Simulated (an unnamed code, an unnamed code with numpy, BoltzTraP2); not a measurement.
## CsH: polar coupling, polarons and model mobilities

Aim: how strongly do carriers in CsH couple to the lattice, and what mobility can be expected?

Calculated with the unnamed code; DFT PBEsol, scalar-relativistic, plane waves, PAW.

The database entry behind the starting cell differs from later determinations by our own check (0.1 to 0.3 % short, probably kX units), so it need not match the best structure at ambient conditions.

### 1. Starting point

It takes space group Fm-3m (No. 225, cubic). The conventional cell has a = 6.376 Å, b = 6.376 Å, c = 6.376 Å, α = 90.00°, β = 90.00°, γ = 90.00°. Nearest to Cs lie 6 H at 3.19 Å. Nearest to H lie 6 Cs at 3.19 Å. Farther neighbours are not listed.

### 2. The cell as tabulated

The cell keeps its given size, so that the results do not carry the functional's error in volume. Symmetry or small forces leave the ions in place.

input.yaml

```yaml
crystal:
  lattice:
    - [0.0, 3.188, 3.188]
    - [3.188, 0.0, 3.188]
    - [3.188, 3.188, 0.0]
  atoms:
    - { symbol: Cs, position: [0.0, 0.0, 0.0] }
    - { symbol: H, position: [0.5, 0.5, 0.5] }
kpoints:
  mp_grid: { grid: [8, 8, 8] }
hamiltonian:
  xc: pbesol
scf:
  occupations: { method: gaussian, width: 0.02 }
output:
  forces: true
  stress: true
  eigenvalues: true
  populations: true
  write_density: true
  write_potential: true
  elf: true
  volumetric_format: npy
```

Launch:

```console
dft run input.yaml --threads 2 --pin off --max-ram 5120MiB --backend cpu --events-out ev --progress --plain --runs-dir out
```

Numbers of over 12 decimals in the logs are rounded to 6 here.

The program printed:

```text
Engine: dft, x86_64-unknown-linux-gnu
Pseudopotentials: kind: paw
Pseudopotential: Cs, paw, valence charge 9, recommended cutoff 420 eV (normal), Cs.paw
Pseudopotential: H, paw, valence charge 1, recommended cutoff 420 eV (normal), H.paw
Functional definition: PBEsol
  exchange = pbesol_x
  correlation = pbesol_c
Crystal: 2 atoms, lattice volume = 64.801 Å³
[...]
k-point 2: bands = ["-18.1731", "-5.1065", "-4.6968", "-4.6968", "2.2830", "6.7462", "8.3918", "8.3918", "8.9993"]
  k-point 28: bands = ["-18.1085", "-5.1574", "-5.1574", "-4.9687", "2.4959", "7.3155", "7.3155", "8.3094", "11.5372"]
--- Löwdin populations: 2 sites ---
  site symbol       q [e]
     0     Cs      8.3250
     1      H      1.5931
  spilling = 0.008194 (of n_electrons = 10.000000)
[key lines of the parts left out:]
SCF converged after 6 iterations
Free energy (F): -5601.793542 eV
Fermi energy:    4.305766 eV
P = ⅓ Tr σ = -0.5232 GPa (-5.232 kbar)
```

Wall time 0.79 s (2 threads of Intel Xeon Platinum 8375C at 2.90GHz (Ice Lake), shared host); peak memory 0.39 GiB; 1.4 s of CPU time.

This step gave:

```
free energy                         : -5601.7935 eV
pressure                            : -0.5232 GPa
energy per atom                     : -2800.8968 eV
volume per atom                     : 32.40 Å³
VBM k                               : 0, 0, -0.5
CBM k                               : 0, 0, -0.5
gap on the ground-state mesh        : 2.146 eV
direct gap on the ground-state mesh : 2.146 eV
```

At this level the gap is 2.15 eV on the k-mesh of the self-consistent run, which can miss the band edges.

### 3. Effective masses

The curvature is taken from levels at small steps around each extremum, in 13 directions and at two step lengths.

input.yaml, the sections that differ from step 2:

```yaml
scf:
  occupations: { method: gaussian, width: 0.01 }
  n_extra_bands: 8
output:
  eigenvalues: true
  eigenstates:
    kpoints:
      - [0.0, 0.0, -0.5]
      - [0.0, 0.004059088, -0.495940912]
      - [0.004059088, 0.0, -0.495940912]
      - [0.004059088, 0.004059088, -0.5]
      - [0.002870208, 0.002870208, -0.494259583]
      - [-0.002870208, 0.002870208, -0.5]
      - [0.002870208, 0.005740417, -0.497129792]
      - [-0.002870208, 0.0, -0.497129792]
      [... 151 more points cut here ...]
checkpoint:
  read: start.run
  write: ck
  compress: false
  write_wavefunctions: false
  write_every: 100000
# crystal, kpoints, hamiltonian: as in step 2
```

The program printed:

```text
Warning: checkpoint.read: basis.xc_grid differs: saved 2, current 1 (points along each axis for each point of the dense box; where the key is left out runs that use forces, runs that use the stress, dielectric runs by a finite field, finite-displacement phonons, runs of phonons.displacement_patterns under a GGA or a meta-GGA, phonons by method: dfpt, dielectric runs by the response, runs on support functions, runs on [...]
[...]
--- Band table (eV; the first three rows and the last of 29) ---
  k-point 0: bands = [... 1 lower, -4.6491, -4.6491, -4.6491, 1.4556, 8.3716, 8.3716, 8.3716, 9.0462, ... 4 higher]
  k-point 1: bands = [... 1 lower, -4.7920, -4.6632, -4.6632, 1.6987, 7.8454, 8.4799, 8.4799, 8.8459, ... 4 higher]
  k-point 2: bands = [... 1 lower, -5.1065, -4.6968, -4.6968, 2.2830, 6.7461, 8.3918, 8.3918, 8.9993, ... 4 higher]
  k-point 28: bands = [... 1 lower, -5.1574, -5.1574, -4.9687, 2.4959, 7.3155, 7.3155, 8.3094, 11.5372, ... 4 higher]
[key lines of the parts left out:]
SCF converged after 2 iterations
Free energy (F): -5601.793543 eV
Fermi energy:    4.305768 eV
```

It took 1.9 s on 2 threads; peak memory 0.39 GiB; 3.5 s of CPU time.

Numbers from this step:

```
gap                             : 2.146 eV
least direct gap at the extrema : 2.146 eV
```

Principal masses from central differences at 0.008 and 0.03 1/Å; none where several bands meet, where no mass tensor could be fitted or where the gap at the point is too small for a parabola. Band extrema:

| band | point | k1 | k2 | k3 | valleys in the zone | degeneracy | E - E_VBM (eV) | direct gap there (eV) | m1 (m_e) | m2 (m_e) | m3 (m_e) | DOS mass of one valley (m_e) | conductivity mass (m_e) | non-parabolicity (1/eV) |
| --- | --- | --- | --- | --- | --- | --- | --- | --- | --- | --- | --- | --- | --- | --- |
| conduction | L | 0 | 0 | -0.5 | 4 | 1 | 2.146 | 2.146 | 0.367 | 0.507 | 0.507 | 0.455 | 0.449 | - |
| conduction | X | 0 | -0.5 | -0.5 | 3 | 1 | 3.058 | 4.233 | 0.801 | 0.801 | 1.2 | 0.915 | 0.9 | - |
| valence | L | 0 | 0 | -0.5 | 4 | 1 | 0 | 2.146 | 0.468 | 0.869 | 0.869 | 0.707 | 0.676 | - |

The refined gap is 2.146 eV, within a few meV of the value on the ground-state mesh. Spin–orbit coupling is left out, and with these heavy atoms it can move the edges and change the masses.

### 4. Deformation potentials

Levels of different cells share no zero. Differences between bands need none; single edges are taken against the potential at the nuclei and a deep semicore band.

This step: DFT PBEsol, scalar-relativistic, plane waves, PAW (unnamed code with numpy post-processing).

This step gave:

```yaml
bulk_modulus: 8.1 GPa
conduction_volume_potential: 1.274 eV, from the deepest semicore band
valence_volume_potential: -0.008 eV, from the deepest semicore band
c11: 20.4 GPa
c12: 1.9 GPa
c44: 5.6 GPa
u_of_the_l_valleys: -0.714 eV, Herring-Vogt Xi_u of that conduction valley
effective_acoustic_potentials: 1.36 eV, electrons, as the scattering model takes them: the volume part, with a shear part where a uniaxial potential or b and d were obtained; below cubic symmetry the r.m.s. over the strain directions that were run, each counted once
volume_deformation_potential_of_the_gap: 1.282 eV, dE_gap/dlnV
pressure_coefficient_of_the_gap: -158.8 meV/GPa
```

Central differences at +-0.005; hydro per unit volume strain; trig: xy = yz = xz; mean over a degenerate set; potential at the nuclei: smooth potential under a Gaussian of 0.2 Å, mean over atoms; neither reference gives absolute potentials. Deformation, by row:

| strain | band | point | kx (Å⁻¹) | ky (Å⁻¹) | kz (Å⁻¹) | dE/d(strain), from the electrostatic potential at the nuclei (eV) | the same from the deepest semicore band (eV) | lowest branch less the mean (eV) | highest branch less the mean (eV) |
| --- | --- | --- | --- | --- | --- | --- | --- | --- | --- |
| hydro | conduction | L | -0.493 | 0.493 | -0.493 | 1.209 | 1.274 | - | - |
| hydro | valence | L | -0.493 | 0.493 | -0.493 | -0.073 | -0.008 | - | - |
| zz | conduction | L | -0.493 | 0.493 | -0.493 | 1.206 | 1.275 | - | - |
| zz | valence | L | -0.493 | 0.493 | -0.493 | -0.074 | -0.006 | - | - |
| trig | conduction | L | -0.493 | 0.493 | -0.493 | 0.479 | 0.476 | - | - |
| trig | conduction | L | -0.493 | -0.493 | -0.493 | -1.424 | -1.427 | - | - |
| trig | valence | L | -0.493 | 0.493 | -0.493 | 0.562 | 0.558 | - | - |
| trig | valence | L | -0.493 | -0.493 | -0.493 | -1.678 | -1.681 | - | - |

One per cent more volume, by uniform scaling, moves the gap of 2.15 eV by +13 meV.

### 5. Zone-centre phonons and dielectric response

The response to fields and displacements at Γ gives ε∞, the Born charges and the optical modes.

This step: DFT PBEsol, scalar-relativistic, plane waves, PAW (unnamed code).

input.yaml, the sections that differ from step 3:

```yaml
scf:
  occupations: { method: fixed }
output:
  eigenvalues: true
phonons:
  method: dfpt
  dielectric: true
  rigid_motions: translations
# crystal, kpoints, hamiltonian: as in step 3
# checkpoint: removed
```

The program printed:

```text
[...]
Crystal: 2 atoms, lattice volume = 64.801 Å³
Basis set: ecut = 420 eV, 1243 PW (Γ), exchange–correlation on 64×64×64 points (8 copies of the dense FFT grid, shifted against one another)
Bands: 9, of which v1, the nominal top of the filled ones, is band 5 counted from 1 (4 counted from 0)
Symmetry: 48 space group operations
k-points: 59 of 512 (irreducible under 8 space group operations, time reversal used)
[...]
optical modes at Γ + LO–TO along q̂ = [1.0000, 0.0000, 0.0000]:
      ω (cm⁻¹)  modes    IR ((D/Å)²/amu)
[...]
optical modes at Γ + LO–TO along q̂ = [0.0000, 1.0000, 0.0000]:
      ω (cm⁻¹)  modes    IR ((D/Å)²/amu)
        357.61      2            58.5537
        656.57      1            29.2769
  optical modes at Γ + LO–TO along q̂ = [0.0000, 0.0000, 1.0000]:
      ω (cm⁻¹)  modes    IR ((D/Å)²/amu)
        357.61      2            58.5537
        656.57      1            29.2769
[key lines of the parts left out:]
SCF converged after 7 iterations
Free energy (F): -5601.793542 eV
Fermi energy:    3.232574 eV
```

Wall time 12 s (2 threads); peak memory 0.53 GiB.

Numbers from this step:

* Γ frequencies: 0, 0, 0, 357.6, 357.6, 357.6 cm⁻¹ (negative: imaginary), no LO-TO term
* point group: m-3m

ε∞:

```
3.18 0.00 0.00
0.00 3.18 0.00
0.00 0.00 3.18
```

ε₀ (ions relaxed, fixed cell):

```
10.71  0.00  0.00
 0.00 10.71  0.00
 0.00  0.00 10.71
```

Born charge (rows field, columns displacement) (e), principal values of the symmetric part by kind of site:

| atom | atoms with these values | low | middle | high | mean |
| --- | --- | --- | --- | --- | --- |
| Cs1 | 1 | 1.13 | 1.13 | 1.13 | 1.13 |
| H2 | 1 | -1.13 | -1.13 | -1.13 | -1.13 |

In full for Cs1:

```
1.13 0.00 0.00
0.00 1.13 0.00
0.00 0.00 1.13
```

Transverse modes. Lines of the infrared spectrum (strongest = 100):

| position (cm⁻¹) | label | IR intensity ((D/A)^2/amu), degenerate modes summed, relative |
| --- | --- | --- |
| 358 | T1u | 100 |

No LO-TO term; unit eigenvectors of the mass-weighted matrix. The modes at Γ (shares of kinetic energy by element, %):

| mode | frequency (cm⁻¹) | symmetry | Cs % | H % |
| --- | --- | --- | --- | --- |
| 1 | 0.0 | T1u | 99 | 1 |
| 2 | 0.0 | T1u | 99 | 1 |
| 3 | 0.0 | T1u | 99 | 1 |
| 4 | 357.6 | T1u | 1 | 99 |
| 5 | 357.6 | T1u | 1 | 99 |
| 6 | 357.6 | T1u | 1 | 99 |

Displacements in mode 5 (357.6 cm⁻¹), the largest set to 1:
```
Cs1  0.00  0.00 -0.01
H2   0.00  0.00  1.00
```

The ions raise the dielectric constant from 3.18 to 10.7, as means over the axes. At Γ itself the modes leave out the LO-TO term; with it the longitudinal polar modes lie above their transverse partners.

### 6. Models fed with these numbers

The masses and dielectric data now enter closed formulas: Feynman's polaron for polar coupling, and, with the potentials and the stiffness, relaxation times for acoustic, polar and impurity scattering.

This step: DFT PBEsol, scalar-relativistic, plane waves, PAW (unnamed code with numpy post-processing).

This step gave:

* electron hydrogenic level: 53.3 meV, effective-mass donor or acceptor, conductivity mass and static constant
* electron bohr radius: 12.6 Å
* hole hydrogenic level: 80.2 meV, effective-mass donor or acceptor, conductivity mass and static constant
* hole bohr radius: 8.38 Å
* Fröhlich estimate of the gap shift: -353 meV, zero-point, weak-coupling estimate
* Wannier exciton binding: 364, 32 meV, with eps_inf and with eps_static

Parabolic valleys; elastic rates added, polar scattering with in-scattering (Rode's ladder). Electrons at 300 K, model:

| n = N_ionised (cm^-3) | mobility (cm²/Vs) | \|S\| (uV/K) | conductivity (S/cm) | power factor (uW/cm K²) |
| --- | --- | --- | --- | --- |
| 1.00e15 | 182 | 1062 | 0.0292 | 0.033 |
| 1.00e16 | 180 | 865 | 0.288 | 0.215 |
| 1.00e17 | 167 | 670 | 2.67 | 1.2 |
| 1.00e18 | 128 | 479 | 20.5 | 4.7 |
| 1.00e19 | 86 | 282 | 138 | 11 |
| 1.00e20 | 56.8 | 102 | 910 | 9.5 |

Isotropic Froehlich model, one effective LO mode; binding, v, w, mass and radius near 0 K, while the mobility takes v and w at 300 K. Polarons, by row:

| carrier | Froehlich alpha | alpha hw (meV) | Feynman binding energy (meV) | v | w | model mass v²/w² (band masses) | radius (Å) | Hellwarth mobility at 300 K (cm²/Vs) |
| --- | --- | --- | --- | --- | --- | --- | --- | --- |
| electron | 1.93 | 157 | 162 | 3.19 | 2.68 | 1.41 | 18.2 | 47.1 |
| hole | 2.41 | 196 | 204 | 3.27 | 2.6 | 1.57 | 12.9 | 22.2 |

300 K, model. Table of mobility, electron, mobility by carriers:

| carriers (cm^-3) | mobility, electron, mobility (cm²/Vs) |
| --- | --- |
| 1.0e15 | 182 |
| 1.0e16 | 180 |
| 1.0e17 | 167 |
| 1.0e18 | 128 |
| 1.0e19 | 86 |
| 1.0e20 | 56.8 |

Models at n = N_ionised = 1e16 cm^-3; no intervalley or optical deformation scattering. The electron mobility by temperature; values in cm²/Vs:

| temperature (K) | Hellwarth polaron | acoustic | polar optical | impurity | total |
| --- | --- | --- | --- | --- | --- |
| 100 | 10200 | 21800 | 1.2e5 | 10200 | 5080 |
| 150 | 630 | 11900 | 5240 | 16300 | 2500 |
| 200 | 167 | 7710 | 1060 | 23100 | 834 |
| 300 | 47.1 | 4200 | 193 | 37900 | 180 |
| 400 | 25.9 | 2720 | 76.8 | 54300 | 73.9 |
| 500 | 18.3 | 1950 | 43.3 | 72100 | 42.1 |
| 700 | 12.4 | 1180 | 22.5 | 1.1e5 | 22.1 |

Models at n = N_ionised = 1e16 cm^-3; no intervalley or optical deformation scattering. Hole mobility, Hellwarth polaron against temperature:

| temperature (K) | hole mobility, Hellwarth polaron (cm²/Vs) |
| --- | --- |
| 100 | 4840 |
| 150 | 298 |
| 200 | 78.7 |
| 300 | 22.2 |
| 400 | 12.2 |
| 500 | 8.67 |
| 700 | 5.95 |

Formulas: α = (e²/4πε₀ħ)(1/ε∞ − 1/ε₀)√(m/2ħω) with the density-of-states mass of one valley; Feynman's variational v and w at temperature (Ōsaka), with Hellwarth's mobility on the conductivity mass; acoustic rate ∝ D² kT g(E)/C; Brooks–Herring impurities; elastic rates added at each energy, and the polar term solved with its in-scattering on Rode's ladder of energies E ± ħω; hydrogenic level 13.6 eV · m/ε₀² on the conductivity mass. The relaxation-time rows were computed again from the same inputs, since a first pass had left out the in-scattering and read low.

The models took:

| Quantity | Value |
| --- | --- |
| masses from | DFT PBEsol, scalar-relativistic, plane waves, PAW  |
| coupling from | DFT PBEsol, scalar-relativistic, plane waves, PAW  |
| ε∞ | 3.178  |
| ε static | 10.71  |
| LO energy | 81.4 meV, effective (Hellwarth-Biaggio B) |
| longitudinal modulus | 17.5 GPa |
| potential reference | deepest semicore band  |
| electron DOS mass | 0.455 m_e, one valley and band |
| electron conductivity mass | 0.449 m_e |
| electron valleys or bands | 4  |
| electron deformation potential | 1.36 eV (0.5 at least) |
| hole DOS mass | 0.707 m_e, one valley and band |
| hole conductivity mass | 0.676 m_e |
| hole valleys or bands | 4  |

### 7. Summary of results

- electron polaron: α = 1.93, binding 162 meV, Hellwarth mobility (polar modes) 47.1 cm²/Vs at 300 K
- hole polaron: α = 2.41, binding 204 meV, Hellwarth mobility (polar modes) 22.2 cm²/Vs at 300 K
- electron mobility, model, 300 K, 1e17 cm⁻³: 167 cm²/Vs
- electron hydrogenic level: 53.3 meV, effective-mass donor or acceptor, conductivity mass and static constant
- electron bohr radius: 12.6 Å
- hole hydrogenic level: 80.2 meV, effective-mass donor or acceptor, conductivity mass and static constant
- hole bohr radius: 8.38 Å
- Fröhlich estimate of the gap shift: -353 meV, zero-point, weak-coupling estimate
- Wannier exciton binding: 364, 32 meV, with eps_inf and with eps_static

**Reading.** The relaxation-time mobilities include in-scattering, computed again from the inputs after a first pass without it. Both carriers couple with intermediate strength, and form large polarons of raised mass. No relaxation-time mobility is given for the hole: the acoustic potential that the model takes is near zero in the volume part and holds no shear part. The continuum model cannot tell whether a carrier traps itself on a few atoms, as holes do in many halides and oxides. Two models stand side by side: the polaron model dresses the carrier and counts polar modes alone, while the relaxation-time model keeps the bare mass and adds acoustic and impurity scattering, so their mobilities need not agree. Hellwarth's formula also reads low where kT is well under the phonon energy, by about 3kT/2ħω. For electrons at 300 K and 1e16 cm⁻³ the polar optical scattering limits the model's mobility. These are closed-form models on parabolic, isotropic bands, good for trends. They leave out intervalley, optical deformation and piezoelectric scattering, so where polar coupling is weak the mobilities can be several times too high, for holes up to ten times. Semilocal functionals usually give gaps that are too small, and light masses that are too light along with them. Spin–orbit coupling is left out, which can shift and split bands of the heavier elements.

[Launcher and loader lines and one remark on files are left out of these logs.]

[Logs are printed without paths, hosts, clocks, repeated set-up lines and the standing remarks that a program may print on its own settings, such as how far it seeks lower states.]

[Hosts, paths, dates, database ids (printed as entryN), source tags and the programs' standing remarks are cut or masked in the printed files.]
